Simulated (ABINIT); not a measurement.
# Beyond one shot: CaS (Oldhamite), part 2 of 4

Wanted: G0W0 and self-consistent gaps of CaS (Oldhamite), with the cost of the cycles.

ABINIT 10.8.3; PBE and many-body steps on it, plane waves. Known limits of the many-body steps: not at the basis limit; coarse k mesh.

So far. Step 4 (G0W0): The gap on the mesh goes from 2.35 eV to 4.22 eV, a correction of +1.86 eV. Step 5 (QSGW, cycle 1): Against G0W0 in ABINIT (4×4×4 mesh, 112 bands, screening to 163.3 eV, Godby-Needs plasmon pole), the gap moves by +0.375 eV.

The database entry behind the starting cell differs from later determinations by our own check (0.1 to 0.3 % short, probably kX units), so it need not match the best structure at ambient conditions.

## (6) Screening, 4×4×4 mesh, 112 bands, screening to 163.3 eV

This step: RPA screening on PBE, plane waves, norm-conserving pseudopotentials.

run.abi reads:

```
acell 3*1.0 Angstrom
rprim 
  -0.000000000000 2.843000000000 2.843000000000
  2.843000000000 -0.000000000000 2.843000000000
  2.843000000000 2.843000000000 -0.000000000000
ntypat 2
znucl 20 16
natom 2
typat 1 2
xred 
  0.000000000000 0.000000000000 0.000000000000
  0.500000000000 0.500000000000 0.500000000000
pp_dirpath "pseudos"
pseudos "Ca.upf, S.upf"
ecut 28
ngkpt 4 4 4
nshiftk 1
shiftk 0 0 0
kptopt 1
chksymbreak 0
istwfk *1
occopt 1
irdwfk 1
optdriver 3
nband 112
ecuteps 6
inclvkb 2
awtr 1
symchi 1
gwcalctyp 28
mbpt_sciss 2.292 eV
nqptdm 1
qptdm 
  0 0 0
indata_prefix "in"
outdata_prefix "out"
tmpdata_prefix "tmp"
```

Run with:

```bash
$ OMP_NUM_THREADS=1 mpirun -n 4 abinit run.abi > log
```

Log:

```text
.Version 10.8.3 of ABINIT. v10.8.2 released Aug 2026.

 Symmetries : space group Fm -3 m (#225); Bravais cF (face-center cubic)
[... echo of the input left out ...]
== DATASET  1 ==================================================================
-   mpi_nproc: 4, omp_nthreads: 1 (-1 if OMP is not activated)

--- !DatasetInfo
iteration_state: {dtset: 1, }
dimensions: {natom: 2, nkpt: 8, mband: 112, nsppol: 1, nspinor: 1, nspden: 1, mpw: 2209, }
cutoff_energies: {ecut:  28.0, pawecutdg:  -1.0, }
electrons: {nelect:   1.60000000E+01, charge:   0.00000000E+00, occopt:   1.00000000E+00, tsmear:   1.00000000E-02, }

 SCREENING: Calculation of the susceptibility and dielectric matrices

 Based on a program developped by R.W. Godby, V. Olevano, G. Onida, and L. Reining.
 Incorporated in ABINIT by V. Olevano, G.-M. Rignanese, and M. Torrent.
.Using double precision arithmetic ; gwpc =  8

[... cell and pseudopotentials left out ...]
--------------------------------------------------------------------------------

 ==== K-mesh for the wavefunctions ====
 Number of points in the irreducible wedge :     8
[... list of points left out ...]
 Together with 48 symmetry operations and time-reversal symmetry
 yields    64 points in the full Brillouin Zone.

 ==== Q-mesh for the screening function ====
 Number of points in the irreducible wedge :     8
[... list of points left out ...]
 Together with 48 symmetry operations and time-reversal symmetry
 yields    64 points in the full Brillouin Zone.

 setmesh: FFT mesh size selected  =    27x   27x   27
          total number of points  =        19683

 vcoul_init : cutoff-mode = AUXILIARY_FUNCTION
 q-points for optical limit:   1
     1)      0.000010    0.000020    0.000030

 Dielectric matrix will be calculated only for some
 selected q points provided by the user through the input variables
 nqptdm and qptdm

- screening: taking advantage of time-reversal symmetry
- Maximum band index for partially occupied states nbvw = 8
- Remaining bands to be divided among processors   nbcw = 104
- Number of bands treated by each node ~26

 rdqps: reading QP wavefunctions of the previous step
        looking for file in_QPS
 file not found, 1st iteration initialized with KS eigenelements

 screening : performing a first self-consistency
 update of the energies in W by a scissor operator
 applying a scissor operator of [eV] :   2.292

 Number of electrons calculated from density =   16.0000; Expected =   16.0000
 average of density, n =  0.051590
 r_s =    1.6664
 omega_plasma =   21.9097 [eV]

 calculating chi0 at frequencies [eV] :
  1    0.000000E+00    0.000000E+00
  2    0.000000E+00    2.190973E+01

--------------------------------------------------------------------------------
  q-point number  1        q = ( 0.000000, 0.000000, 0.000000) [r.l.u.]
--------------------------------------------------------------------------------
[... chi0 elements left out ...]
 For q-point:  0.000010 0.000020 0.000030
  dielectric constant =   3.9839
  dielectric constant without local fields =   4.5363

  Average fulfillment of the sum rule on Im[epsilon] for q-point    1 :     79.86  [%]
[... wings left out ...]
== END DATASET(S) ==============================================================
================================================================================

 -outvars: echo values of variables after computation  --------
           etotal      0.0000000000E+00
            nband         112
             nkpt           8
          spgroup         225
 [... the other variables as echoed above ...]

 Calculation completed.
```

Wall time 4.5 s (4 MPI ranks of Arm Neoverse V1, shared host); peak memory 0.5 GiB; 18 s of CPU time.

Numbers from this step:

| Item | Value |
| --- | --- |
| ε∞ with local fields, on this mesh, along the program's q direction | 3.984 |
| the same without local fields | 4.536 |
| plasma frequency | 21.91 eV |
| plane waves in the screening matrix | 229 |

This screening uses the functional's bands under a rigid shift, the mean opening of the cycle before.

## (7) Screening, 4×4×4 mesh, 112 bands, screening to 163.3 eV

This step: RPA screening on PBE from quasiparticle energies and orbitals, plane waves, norm-conserving pseudopotentials.

run.abi, as its differences from that of step 6:

```diff
@@ -29,7 +29,13 @@
 symchi 1
+irdqps 1
 gwcalctyp 28
-mbpt_sciss 2.292 eV
-nqptdm 1
+nqptdm 7
 qptdm 
-  0 0 0
+  0.2500000000 0.0000000000 0.0000000000
+  0.5000000000 0.0000000000 0.0000000000
+  0.2500000000 0.2500000000 0.0000000000
+  0.5000000000 0.2500000000 0.0000000000
+  -0.2500000000 0.2500000000 0.0000000000
+  0.5000000000 0.5000000000 0.0000000000
+  -0.2500000000 0.5000000000 0.2500000000
 indata_prefix "in"
```

mrgscr.stdin reads:

```
2
merged
q0_SCR
out_SCR
1
```

Run with:

```bash
$ OMP_NUM_THREADS=1 mpirun -n 4 abinit run.abi > log; mrgscr < mrgscr.stdin
```

Log:

```text
.Version 10.8.3 of ABINIT. v10.8.2 released Aug 2026.

 Symmetries : space group Fm -3 m (#225); Bravais cF (face-center cubic)
[... echo of the input left out ...]
== DATASET  1 ==================================================================
-   mpi_nproc: 4, omp_nthreads: 1 (-1 if OMP is not activated)

--- !DatasetInfo
iteration_state: {dtset: 1, }
dimensions: {natom: 2, nkpt: 8, mband: 112, nsppol: 1, nspinor: 1, nspden: 1, mpw: 2209, }
cutoff_energies: {ecut:  28.0, pawecutdg:  -1.0, }
[...]
q-point number  1        q = ( 0.250000, 0.000000, 0.000000) [r.l.u.]
--------------------------------------------------------------------------------
[... chi0 elements left out ...]
  Average fulfillment of the sum rule on Im[epsilon] for q-point    2 :     91.69  [%]

--------------------------------------------------------------------------------
  q-point number  2        q = ( 0.500000, 0.000000, 0.000000) [r.l.u.]
--------------------------------------------------------------------------------
[... chi0 elements left out ...]
  Average fulfillment of the sum rule on Im[epsilon] for q-point    3 :     85.38  [%]

 [... 5 further q-points ...]
```

Elapsed: 18 s, on 4 MPI ranks; peak memory 0.66 GiB; 70 s of CPU time.

This step gave:

| Quantity | Value |
| --- | --- |
| plasma frequency | 21.91 eV |
| plane waves in the screening matrix | 229 |

This screening reads the quasiparticle levels of the cycle before.

## (8) QSGW, cycle 2

The corrected levels of the last cycle go back in.

This step: QSGW on PBE, plane waves, norm-conserving pseudopotentials.

run.abi, as its differences from that of step 7:

```diff
@@ -23,12 +23,10 @@
 irdwfk 1
-optdriver 3
+optdriver 4
 nband 112
-ecuteps 6
-inclvkb 2
-awtr 1
-symchi 1
-irdqps 1
 gwcalctyp 28
-nqptdm 7
-qptdm 
+ecutsigx 28
+symsigma 0
+nkptgw 8
+kptgw 
+  0.0000000000 0.0000000000 0.0000000000
   0.2500000000 0.0000000000 0.0000000000
@@ -40,2 +38,16 @@
   -0.2500000000 0.5000000000 0.2500000000
+bdgw 
+  1 14
+  1 14
+  1 14
+  1 14
+  1 14
+  1 14
+  1 14
+  1 14
+ecuteps 6
+irdscr 1
+ppmodel 1
+irdqps 1
+rhoqpmix 0.3
 indata_prefix "in"
```

Run with:

```bash
$ OMP_NUM_THREADS=1 mpirun -n 4 abinit run.abi > log
```

Log:

```text
.Version 10.8.3 of ABINIT. v10.8.2 released Aug 2026.

 Symmetries : space group Fm -3 m (#225); Bravais cF (face-center cubic)
[... echo of the input left out ...]
== DATASET  1 ==================================================================
-   mpi_nproc: 4, omp_nthreads: 1 (-1 if OMP is not activated)

--- !DatasetInfo
iteration_state: {dtset: 1, }
dimensions: {natom: 2, nkpt: 8, mband: 112, nsppol: 1, nspinor: 1, nspden: 1, mpw: 2209, }
cutoff_energies: {ecut:  28.0, pawecutdg:  -1.0, }
[...]
.  kptgw no:  3; Maximum DeltaE = ( -10.788  -0.345) for band index:  1
[...]
.  kptgw no:  7; Maximum DeltaE = ( -10.654  -0.265) for band index:  1
.  kptgw no:  8; Maximum DeltaE = ( -10.663  -0.290) for band index:  1

== END DATASET(S) ==============================================================
================================================================================

 -outvars: echo values of variables after computation  --------
           etotal      0.0000000000E+00
            nband         112
             nkpt           8
          spgroup         225
 [... the other variables as echoed above ...]

 Calculation completed.
```

Run time: 3.7 min. Hardware: 4 MPI ranks; peak memory 1.1 GiB; 15 min of CPU time.

This step gave:

* quasiparticle gap on the mesh: 5.137 eV
* gap of the density functional on the mesh: 2.353 eV
* k of the valence top: 0, 0, 0
* k of the conduction bottom: 0.5, 0.5, 0
* least direct quasiparticle gap on the computed points: 5.708 eV

Against the cycle before, the gap moves by +0.544 eV.

## (9) Screening, 4×4×4 mesh, 112 bands, screening to 163.3 eV

This step: RPA screening on PBE, plane waves, norm-conserving pseudopotentials.

run.abi reads:

```
acell 3*1.0 Angstrom
rprim 
  -0.000000000000 2.843000000000 2.843000000000
  2.843000000000 -0.000000000000 2.843000000000
  2.843000000000 2.843000000000 -0.000000000000
ntypat 2
znucl 20 16
natom 2
typat 1 2
xred 
  0.000000000000 0.000000000000 0.000000000000
  0.500000000000 0.500000000000 0.500000000000
pp_dirpath "pseudos"
pseudos "Ca.upf, S.upf"
ecut 28
ngkpt 4 4 4
nshiftk 1
shiftk 0 0 0
kptopt 1
chksymbreak 0
istwfk *1
occopt 1
irdwfk 1
optdriver 3
nband 112
ecuteps 6
inclvkb 2
awtr 1
symchi 1
gwcalctyp 28
mbpt_sciss 2.769 eV
nqptdm 1
qptdm 
  0 0 0
indata_prefix "in"
outdata_prefix "out"
tmpdata_prefix "tmp"
```

Log:

```text
.Version 10.8.3 of ABINIT. v10.8.2 released Aug 2026.

 Symmetries : space group Fm -3 m (#225); Bravais cF (face-center cubic)
[... echo of the input left out ...]
== DATASET  1 ==================================================================
-   mpi_nproc: 4, omp_nthreads: 1 (-1 if OMP is not activated)

--- !DatasetInfo
iteration_state: {dtset: 1, }
dimensions: {natom: 2, nkpt: 8, mband: 112, nsppol: 1, nspinor: 1, nspden: 1, mpw: 2209, }
cutoff_energies: {ecut:  28.0, pawecutdg:  -1.0, }
[...]
[... chi0 elements left out ...]
 For q-point:  0.000010 0.000020 0.000030
  dielectric constant =   3.8375
  dielectric constant without local fields =   4.3499

  Average fulfillment of the sum rule on Im[epsilon] for q-point    1 :     80.94  [%]
[... wings left out ...]
== END DATASET(S) ==============================================================
================================================================================

 -outvars: echo values of variables after computation  --------
           etotal      0.0000000000E+00
            nband         112
             nkpt           8
          spgroup         225
 [... the other variables as echoed above ...]

 Calculation completed.
```

The job ended after 4.4 s (4 MPI ranks; peak memory 0.5 GiB; 17 s of CPU time).

This step gave:

```yaml
eps_infinity_with_local_fields_on_this_mesh_along_the_program_s_q_direction: 3.837
the_same_without_local_fields: 4.350
plasma_frequency: 21.91 eV
plane_waves_in_the_screening_matrix: 229
```

This screening uses the functional's bands under a rigid shift, the mean opening of the cycle before.

## (10) Screening, 4×4×4 mesh, 112 bands, screening to 163.3 eV

This step: RPA screening on PBE from quasiparticle energies and orbitals, plane waves, norm-conserving pseudopotentials.

run.abi, as its differences from that of step 9:

```diff
@@ -29,7 +29,13 @@
 symchi 1
+irdqps 1
 gwcalctyp 28
-mbpt_sciss 2.769 eV
-nqptdm 1
+nqptdm 7
 qptdm 
-  0 0 0
+  0.2500000000 0.0000000000 0.0000000000
+  0.5000000000 0.0000000000 0.0000000000
+  0.2500000000 0.2500000000 0.0000000000
+  0.5000000000 0.2500000000 0.0000000000
+  -0.2500000000 0.2500000000 0.0000000000
+  0.5000000000 0.5000000000 0.0000000000
+  -0.2500000000 0.5000000000 0.2500000000
 indata_prefix "in"
```

mrgscr.stdin is that of step 7.

Run with:

```bash
$ OMP_NUM_THREADS=1 mpirun -n 4 abinit run.abi > log; mrgscr < mrgscr.stdin
```

Log:

```text
.Version 10.8.3 of ABINIT. v10.8.2 released Aug 2026.

 Symmetries : space group Fm -3 m (#225); Bravais cF (face-center cubic)
[... echo of the input left out ...]
== DATASET  1 ==================================================================
-   mpi_nproc: 4, omp_nthreads: 1 (-1 if OMP is not activated)

--- !DatasetInfo
iteration_state: {dtset: 1, }
dimensions: {natom: 2, nkpt: 8, mband: 112, nsppol: 1, nspinor: 1, nspden: 1, mpw: 2209, }
cutoff_energies: {ecut:  28.0, pawecutdg:  -1.0, }
[...]
q-point number  1        q = ( 0.250000, 0.000000, 0.000000) [r.l.u.]
--------------------------------------------------------------------------------
[... chi0 elements left out ...]
  Average fulfillment of the sum rule on Im[epsilon] for q-point    2 :     93.76  [%]

--------------------------------------------------------------------------------
  q-point number  2        q = ( 0.500000, 0.000000, 0.000000) [r.l.u.]
--------------------------------------------------------------------------------
[... chi0 elements left out ...]
  Average fulfillment of the sum rule on Im[epsilon] for q-point    3 :     87.67  [%]

 [... 5 further q-points ...]
```

It took 19 s on 4 MPI ranks; peak memory 0.66 GiB; 75 s of CPU time.

This step gave:

- plasma frequency: 21.91 eV
- plane waves in the screening matrix: 229

This screening reads the quasiparticle levels of the cycle before.

## (11) QSGW, cycle 3

This step: QSGW on PBE, plane waves, norm-conserving pseudopotentials.

run.abi, as its differences from that of step 10:

```diff
@@ -23,12 +23,10 @@
 irdwfk 1
-optdriver 3
+optdriver 4
 nband 112
-ecuteps 6
-inclvkb 2
-awtr 1
-symchi 1
-irdqps 1
 gwcalctyp 28
-nqptdm 7
-qptdm 
+ecutsigx 28
+symsigma 0
+nkptgw 8
+kptgw 
+  0.0000000000 0.0000000000 0.0000000000
   0.2500000000 0.0000000000 0.0000000000
@@ -40,2 +38,16 @@
   -0.2500000000 0.5000000000 0.2500000000
+bdgw 
+  1 14
+  1 14
+  1 14
+  1 14
+  1 14
+  1 14
+  1 14
+  1 14
+ecuteps 6
+irdscr 1
+ppmodel 1
+irdqps 1
+rhoqpmix 0.3
 indata_prefix "in"
```

Run with:

```bash
$ OMP_NUM_THREADS=1 mpirun -n 4 abinit run.abi > log
```

Log:

```text
.Version 10.8.3 of ABINIT. v10.8.2 released Aug 2026.

 Symmetries : space group Fm -3 m (#225); Bravais cF (face-center cubic)
[... echo of the input left out ...]
== DATASET  1 ==================================================================
-   mpi_nproc: 4, omp_nthreads: 1 (-1 if OMP is not activated)

--- !DatasetInfo
iteration_state: {dtset: 1, }
dimensions: {natom: 2, nkpt: 8, mband: 112, nsppol: 1, nspinor: 1, nspden: 1, mpw: 2209, }
cutoff_energies: {ecut:  28.0, pawecutdg:  -1.0, }
[...]
.  kptgw no:  3; Maximum DeltaE = (   8.244   1.236) for band index:  1
[...]
.  kptgw no:  7; Maximum DeltaE = (   8.203   1.020) for band index:  1
.  kptgw no:  8; Maximum DeltaE = (   8.178   0.875) for band index:  1

== END DATASET(S) ==============================================================
================================================================================

 -outvars: echo values of variables after computation  --------
           etotal      0.0000000000E+00
            nband         112
             nkpt           8
          spgroup         225
 [... the other variables as echoed above ...]

 Calculation completed.
```

It took 3.9 min on 4 MPI ranks; peak memory 1.1 GiB; 16 min of CPU time.

Numbers from this step:

```yaml
quasiparticle_gap_on_the_mesh: 5.156 eV
gap_of_the_density_functional_on_the_mesh: 2.353 eV
k_of_the_valence_top: 0, 0, 0
k_of_the_conduction_bottom: 0.5, 0.5, 0
least_direct_quasiparticle_gap_on_the_computed_points: 5.959 eV
```

Against the cycle before, the gap moves by +0.019 eV.

## (12) Screening, 4×4×4 mesh, 112 bands, screening to 163.3 eV

This step: RPA screening on PBE, plane waves, norm-conserving pseudopotentials.

run.abi reads:

```
acell 3*1.0 Angstrom
rprim 
  -0.000000000000 2.843000000000 2.843000000000
  2.843000000000 -0.000000000000 2.843000000000
  2.843000000000 2.843000000000 -0.000000000000
ntypat 2
znucl 20 16
natom 2
typat 1 2
xred 
  0.000000000000 0.000000000000 0.000000000000
  0.500000000000 0.500000000000 0.500000000000
pp_dirpath "pseudos"
pseudos "Ca.upf, S.upf"
ecut 28
ngkpt 4 4 4
nshiftk 1
shiftk 0 0 0
kptopt 1
chksymbreak 0
istwfk *1
occopt 1
irdwfk 1
optdriver 3
nband 112
ecuteps 6
inclvkb 2
awtr 1
symchi 1
gwcalctyp 28
mbpt_sciss 2.862 eV
nqptdm 1
qptdm 
  0 0 0
indata_prefix "in"
outdata_prefix "out"
tmpdata_prefix "tmp"
```

Log:

```text
.Version 10.8.3 of ABINIT. v10.8.2 released Aug 2026.

 Symmetries : space group Fm -3 m (#225); Bravais cF (face-center cubic)
[... echo of the input left out ...]
== DATASET  1 ==================================================================
-   mpi_nproc: 4, omp_nthreads: 1 (-1 if OMP is not activated)

--- !DatasetInfo
iteration_state: {dtset: 1, }
dimensions: {natom: 2, nkpt: 8, mband: 112, nsppol: 1, nspinor: 1, nspden: 1, mpw: 2209, }
cutoff_energies: {ecut:  28.0, pawecutdg:  -1.0, }
[...]
[... chi0 elements left out ...]
 For q-point:  0.000010 0.000020 0.000030
  dielectric constant =   3.8108
  dielectric constant without local fields =   4.3160

  Average fulfillment of the sum rule on Im[epsilon] for q-point    1 :     81.15  [%]
[... wings left out ...]
== END DATASET(S) ==============================================================
================================================================================

 -outvars: echo values of variables after computation  --------
           etotal      0.0000000000E+00
            nband         112
             nkpt           8
          spgroup         225
 [... the other variables as echoed above ...]

 Calculation completed.
```

Run time: 4.8 s. Hardware: 4 MPI ranks; peak memory 0.48 GiB; 19 s of CPU time.

This step gave:

```yaml
eps_infinity_with_local_fields_on_this_mesh_along_the_program_s_q_direction: 3.811
the_same_without_local_fields: 4.316
plasma_frequency: 21.91 eV
plane_waves_in_the_screening_matrix: 229
```

This screening uses the functional's bands under a rigid shift, the mean opening of the cycle before.

## (13) Screening, 4×4×4 mesh, 112 bands, screening to 163.3 eV

This step: RPA screening on PBE from quasiparticle energies and orbitals, plane waves, norm-conserving pseudopotentials.

run.abi, as its differences from that of step 12:

```diff
@@ -29,7 +29,13 @@
 symchi 1
+irdqps 1
 gwcalctyp 28
-mbpt_sciss 2.862 eV
-nqptdm 1
+nqptdm 7
 qptdm 
-  0 0 0
+  0.2500000000 0.0000000000 0.0000000000
+  0.5000000000 0.0000000000 0.0000000000
+  0.2500000000 0.2500000000 0.0000000000
+  0.5000000000 0.2500000000 0.0000000000
+  -0.2500000000 0.2500000000 0.0000000000
+  0.5000000000 0.5000000000 0.0000000000
+  -0.2500000000 0.5000000000 0.2500000000
 indata_prefix "in"
```

mrgscr.stdin is that of step 10.

Run with:

```bash
$ OMP_NUM_THREADS=1 mpirun -n 4 abinit run.abi > log; mrgscr < mrgscr.stdin
```

Log:

```text
.Version 10.8.3 of ABINIT. v10.8.2 released Aug 2026.

 Symmetries : space group Fm -3 m (#225); Bravais cF (face-center cubic)
[... echo of the input left out ...]
== DATASET  1 ==================================================================
-   mpi_nproc: 4, omp_nthreads: 1 (-1 if OMP is not activated)

--- !DatasetInfo
iteration_state: {dtset: 1, }
dimensions: {natom: 2, nkpt: 8, mband: 112, nsppol: 1, nspinor: 1, nspden: 1, mpw: 2209, }
cutoff_energies: {ecut:  28.0, pawecutdg:  -1.0, }
[...]
q-point number  1        q = ( 0.250000, 0.000000, 0.000000) [r.l.u.]
--------------------------------------------------------------------------------
[... chi0 elements left out ...]
  Average fulfillment of the sum rule on Im[epsilon] for q-point    2 :     94.08  [%]

--------------------------------------------------------------------------------
  q-point number  2        q = ( 0.500000, 0.000000, 0.000000) [r.l.u.]
--------------------------------------------------------------------------------
[... chi0 elements left out ...]
  Average fulfillment of the sum rule on Im[epsilon] for q-point    3 :     87.57  [%]

 [... 5 further q-points ...]
```

Run time: 20 s. Hardware: 4 MPI ranks; peak memory 0.66 GiB; 80 s of CPU time.

This step gave:

```
plasma frequency                    : 21.91 eV
plane waves in the screening matrix : 229
```

This screening reads the quasiparticle levels of the cycle before.

(Part 2 of 4 ends here.)

[Paths, hosts, dates, memory and timing lines, banners, echoed tables and standing remarks are left out of the program output.]

[Logs are printed without paths, hosts, clocks, repeated set-up lines and the standing remarks that a program may print on its own settings, such as how far it seeks lower states.]

[Runs of the session that timed out or met a known fault of the program may be left out.]

[Hosts, paths, dates, database ids (printed as entryN), source tags and the programs' standing remarks are cut or masked in the printed files.]

[G0W0 gaps are taken among the corrected bands and points alone; a level outside them can change the order at an edge.]

[Where the unnamed code stands beside ABINIT at settings called matched, ABINIT's density can come from a denser mesh and the files from another edition; pairs whose starting gaps differed by over 0.03 eV were left out, so agreement reads better than it is.]
